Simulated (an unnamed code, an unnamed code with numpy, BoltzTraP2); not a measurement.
## RbBr: Seebeck coefficient, 600 K against p-type doping, fitted and tested on a withheld row

The database entry behind the starting cell differs from later determinations by our own check (about 0.5 % short), so it need not match the best structure at ambient conditions.

System: RbBr, 1 Rb and 1 Br in the cell, space group Fm-3m. Cell as run: a = 4.847, b = 4.847, c = 4.847 Å, angles 60.0, 60.0, 60.0°, 2 atoms. From the study “Band extrema and thermoelectric coefficients of RbBr”.

Method: DFT LDA, scalar-relativistic, plane waves, PAW (unnamed code). Settings shared by all rows: cutoff 420 eV, Gaussian occupations. The valence top is 3-fold degenerate, so holes have several branches whose masses depend on direction. Spin–orbit coupling, left out here, would split a branch off, which lowers the hole density of states and the p-type Seebeck coefficient. Semilocal functionals usually give gaps that are too small, and light masses that are too light along with them. Spin–orbit coupling is left out, which can shift and split bands of the heavier elements. The cell is held at the given size, where this functional leaves a pressure of -1.2 GPa; gaps, masses and elastic constants belong to that cell.

Boltzmann transport in rigid bands with a constant relaxation time, without phonon drag. Mean of the diagonal.

Results; the value marked ? is withheld:

| p-type doping (cm⁻³) | Seebeck coefficient, 600 K (μV/K) |
| --- | --- |
| 1.000e17 | 1036.0 |
| 1.000e18 | 837.6 |
| 3.000e18 | 743.0 |
| 1.000e19 | 639.3 |
| 3.000e19 | 544.8 |
| 1.000e20 | 441.6 |
| 3.000e20 | ? |
| 1.000e21 | 249.6 |

Q: Choose a law, fit it, and give the withheld Seebeck coefficient, 600 K (p-type doping = 3.000e20 cm⁻³).

**Law.** For a non-degenerate semiconductor the Seebeck coefficient moves by (k/e) ln 10 = 198 μV/K for each decade of carriers, a straight line in log10 n. Only rows with |S| over 200 μV/K (a picked bound, near the onset of degeneracy) and past any maximum of |S| are used. In symbols, S = c0 + c1 log10 n, with Seebeck coefficient, 600 K in μV/K.

**Fit.** Least squares on 7 rows: the means are 18.9934 for log10 n and 641.7 for the value; the sums about the means are Sxx = 10.5008 and Sxy = -2068. So c1 = Sxy/Sxx = -196.938 and c0 = 641.7 − c1 × 18.9934 = 4382.23.

| p-type doping (cm⁻³) | log10 n | computed | fit | computed − fit |
| --- | --- | --- | --- | --- |
| 1.000e17 | 17 | 1036.0 | 1034.28 | 1.72 |
| 1.000e18 | 18 | 837.6 | 837.35 | 0.25 |
| 3.000e18 | 18.477 | 743.0 | 743.41 | -0.41 |
| 1.000e19 | 19 | 639.3 | 640.41 | -1.11 |
| 3.000e19 | 19.477 | 544.8 | 546.47 | -1.67 |
| 1.000e20 | 20 | 441.6 | 443.47 | -1.87 |
| 1.000e21 | 21 | 249.6 | 246.53 | 3.07 |

The slope is -197 μV/K a decade, 99 % of the non-degenerate 198.

**Prediction.** At p-type doping = 3.000e20 cm⁻³, log10 n = 20.477, so the law predicts 349.53 μV/K. The computed value is 348.4 μV/K, 1.13 below the prediction (0.3 % of it). The row lies between fitted rows, so this is an interpolation. The miss is smaller than the rms residual of the fit, 1.69.

Wall times in the study that this comes from, which may hold more runs than are used here (unnamed code, LDA, RbBr, 2 atoms, cutoff 420 eV), all on 2 threads of Arm Neoverse V2, shared host:

| run | k-mesh | dense mesh | wall time |
| --- | --- | --- | --- |
| SCF | 4×4×4 | – | 0.41 s |
| SCF | 6×6×6 | – | 0.66 s |
| SCF, dense-mesh levels and bands, from a saved state | 6×6×6 | 16×16×16 | 3.5 s |
| SCF and states at listed k-points, from a saved state | 6×6×6 | – | 3.8 s |

[Hosts, paths, dates, database ids (printed as entryN), source tags and the programs' standing remarks are cut or masked in the printed files.]
